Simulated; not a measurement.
# Os (Fm-3m, 1 atom in the cell): vibrational entropy S against temperature, fitted and tested on a withheld row

This is not the structure that Os takes at ambient pressure and room temperature (hexagonal, No. 194); it is a model or a phase of other conditions.

System: Os (Fm-3m, 1 atom in the cell), 1 Os in the cell. Cell as run: a = 2.702, b = 2.702, c = 2.702 Å, angles 60.0, 60.0, 60.0°, 1 atoms. From the study “Os (Fm-3m, 1 atom in the cell): phonons and vibrational spectra”.

Method: DFT PBEsol, scalar-relativistic, plane waves, PAW; PAW set soft_1. Settings shared by all rows: cutoff 420 eV, 20×20×20 k-mesh, 4×4×4 q-mesh, Methfessel-Paxton occupations, smearing width 0.2 eV, PAW set soft 1. Spin-orbit coupling is left out, which can matter for the heavy elements here. These are harmonic frequencies at zero temperature: anharmonic shifts, linewidths and thermal expansion are left out.

Harmonic thermodynamic functions per atom, from the density of states. Interpolated from a 4×4×4 q mesh.

Computed values, one withheld:

```
temperature (K)  vibrational entropy S (J/mol-atom/K)
              0                                  0.00
             50                                  2.56
            100                                 11.56
            200                                 25.97
            300                                 35.50
            400                                     ?
            500                                 47.93
            600                                 52.43
            700                                 56.24
            800                                 59.55
            900                                 62.47
           1000                                 65.09
```

**Question.** What vibrational entropy S should the row at temperature = 400 K hold? Fit a suitable law to the other rows.

**Law.** At high temperature the harmonic entropy is S = 3R [ln(T/θ₀) + 1] + b/T², with kθ₀ the geometric mean of ħω, so S − 3R ln T is a straight line in 1/T² (3R = 24.943 J/(mol K), T in K). Only rows from 300 K up are used. In symbols, S − 3R ln T = c0 + c1 (10⁴/T²), with vibrational entropy S in J/mol-atom/K.

**Fit.** Least squares on 7 rows: the means are 0.0338953 for 10⁴/T² and -107.108 for S − 3R ln T; the sums about the means are Sxx = 0.00758787 and Sxy = 0.03308. So c1 = Sxy/Sxx = 4.3596 and c0 = -107.108 − c1 × 0.0338953 = -107.256.

```
temperature (K)    10⁴/T²  S − 3R ln T  computed     fit  computed − fit
            300   0.11111    -106.7717     35.50  35.500           0.000
            500      0.04    -107.0835     47.93  47.932          -0.002
            600  0.027778    -107.1312     52.43  52.426           0.004
            700  0.020408    -107.1662     56.24  56.239           0.001
            800  0.015625    -107.1869     59.55  59.549           0.001
            900  0.012346    -107.2049     62.47  62.473          -0.003
           1000      0.01    -107.2129     65.09  65.090           0.000
```

The intercept is 3R (1 − ln θ₀), so θ₀ = exp(1 − c0/3R) = 200 K, or 139 cm⁻¹.

**Prediction.** At temperature = 400 K, 10⁴/T² = 0.0625, the fit gives S − 3R ln T = -106.9835, so the law predicts 42.464 J/mol-atom/K. The computed value is 42.46 J/mol-atom/K, within one unit of its last digit of the prediction. The row lies between fitted rows, so this is an interpolation.

Run time: 2 min on 4 threads of Intel Xeon at 2.80GHz (Skylake/Cascade Lake), shared host (DFPT phonons, PBEsol, Os, 1 atom, k-mesh 20×20×20, cutoff 420 eV, q-mesh 4×4×4).

[Logs are printed without paths, hosts, clocks, repeated set-up lines and the standing remarks that a program may print on its own settings, such as how far it seeks lower states.]

[Hosts, paths, dates, database ids (printed as entryN), source tags and the programs' standing remarks are cut or masked in the printed files.]
